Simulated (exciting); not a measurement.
Two BSE runs for the Br K edge of Li3BrO, space group Pm-3m. Run A: exciting, all-electron LAPW+lo, LDA, exchange and screened direct term (singlet BSE), 4×4×4 shifted k points, 25 conduction bands, |G+q| up to 3 bohr⁻¹, full RPA screening with nempty = 50, Lorentzian half width 1.26 eV. Run B differs in one setting: k mesh, kernel cutoff, basis, band set, screening or width.

Energy from the Kohn–Sham onset, core level to the lowest empty state found on the meshes used; one zero for both, scaled to A's maximum:

| E (eV) | A | B |
| --- | --- | --- |
| -10.0 | 0.02 | 0.05 |
| -9.5 | 0.02 | 0.06 |
| -9.0 | 0.02 | 0.06 |
| -8.5 | 0.03 | 0.07 |
| -8.0 | 0.03 | 0.08 |
| -7.5 | 0.03 | 0.08 |
| -7.0 | 0.03 | 0.09 |
| -6.5 | 0.04 | 0.10 |
| -6.0 | 0.04 | 0.11 |
| -5.5 | 0.05 | 0.12 |
| -5.0 | 0.06 | 0.13 |
| -4.5 | 0.07 | 0.15 |
| -4.0 | 0.08 | 0.17 |
| -3.5 | 0.10 | 0.19 |
| -3.0 | 0.12 | 0.22 |
| -2.5 | 0.15 | 0.24 |
| -2.0 | 0.19 | 0.28 |
| -1.5 | 0.26 | 0.31 |
| -1.0 | 0.36 | 0.35 |
| -0.5 | 0.50 | 0.39 |
| 0.0 | 0.68 | 0.42 |
| 0.5 | 0.85 | 0.45 |
| 1.0 | 0.96 | 0.47 |
| 1.5 | 1.00 | 0.49 |
| 2.0 | 0.96 | 0.49 |
| 2.5 | 0.87 | 0.48 |
| 3.0 | 0.76 | 0.47 |
| 3.5 | 0.65 | 0.45 |
| 4.0 | 0.54 | 0.42 |
| 4.5 | 0.45 | 0.39 |
| 5.0 | 0.37 | 0.37 |
| 5.5 | 0.32 | 0.34 |
| 6.0 | 0.27 | 0.31 |
| 6.5 | 0.23 | 0.29 |
| 7.0 | 0.21 | 0.27 |
| 7.5 | 0.19 | 0.26 |
| 8.0 | 0.18 | 0.25 |
| 8.5 | 0.18 | 0.24 |
| 9.0 | 0.18 | 0.23 |
| 9.5 | 0.19 | 0.22 |
| 10.0 | 0.20 | 0.22 |
| 10.5 | 0.21 | 0.21 |
| 11.0 | 0.22 | 0.21 |
| 11.5 | 0.22 | 0.20 |
| 12.0 | 0.22 | 0.20 |
| 12.5 | 0.21 | 0.20 |
| 13.0 | 0.20 | 0.19 |
| 13.5 | 0.19 | 0.19 |
| 14.0 | 0.19 | 0.19 |
| 14.5 | 0.18 | 0.18 |
| 15.0 | 0.17 | 0.18 |
| 15.5 | 0.17 | 0.18 |
| 16.0 | 0.18 | 0.17 |
| 16.5 | 0.19 | 0.17 |
| 17.0 | 0.19 | 0.17 |
| 17.5 | 0.19 | 0.17 |
| 18.0 | 0.19 | 0.16 |

**Question.** Which is the likeliest?

The half width (eV) from 1.26 to 3.78. Against run A the r.m.s. difference is 41 %. The highest maximum lies at 1.8 eV (0.49), against 1.5 eV (1.00). Only the width of each line changes; the area stays. A table step wider than the lines misses their tops. Other settings could leave a like mark; this is the change that was made.

Wall times in the study that this comes from, which may hold more runs than are used here (exciting, LDA, LAPW, Li3BrO, 5 atoms, k-mesh 4×4×4), on shared hosts:

| run | empty bands | hardware | runs | wall time |
| --- | --- | --- | --- | --- |
| SCF | – | 4 MPI ranks of Intel Xeon at 2.70GHz | 2 | 36 to 40 s each |
| core-level BSE | 25 | 4 MPI ranks of Intel Xeon at 2.70GHz | 1 | 20 min |
| core-level BSE, from stored matrix elements | 25 | 4 threads of Intel Xeon at 2.70GHz | 1 | 44 s |

Each time is that of one step. Some steps read the files of earlier runs, which need not all be listed here.

[Hosts, paths, dates, database ids (printed as entryN), source tags and the programs' standing remarks are cut or masked in the printed files.]
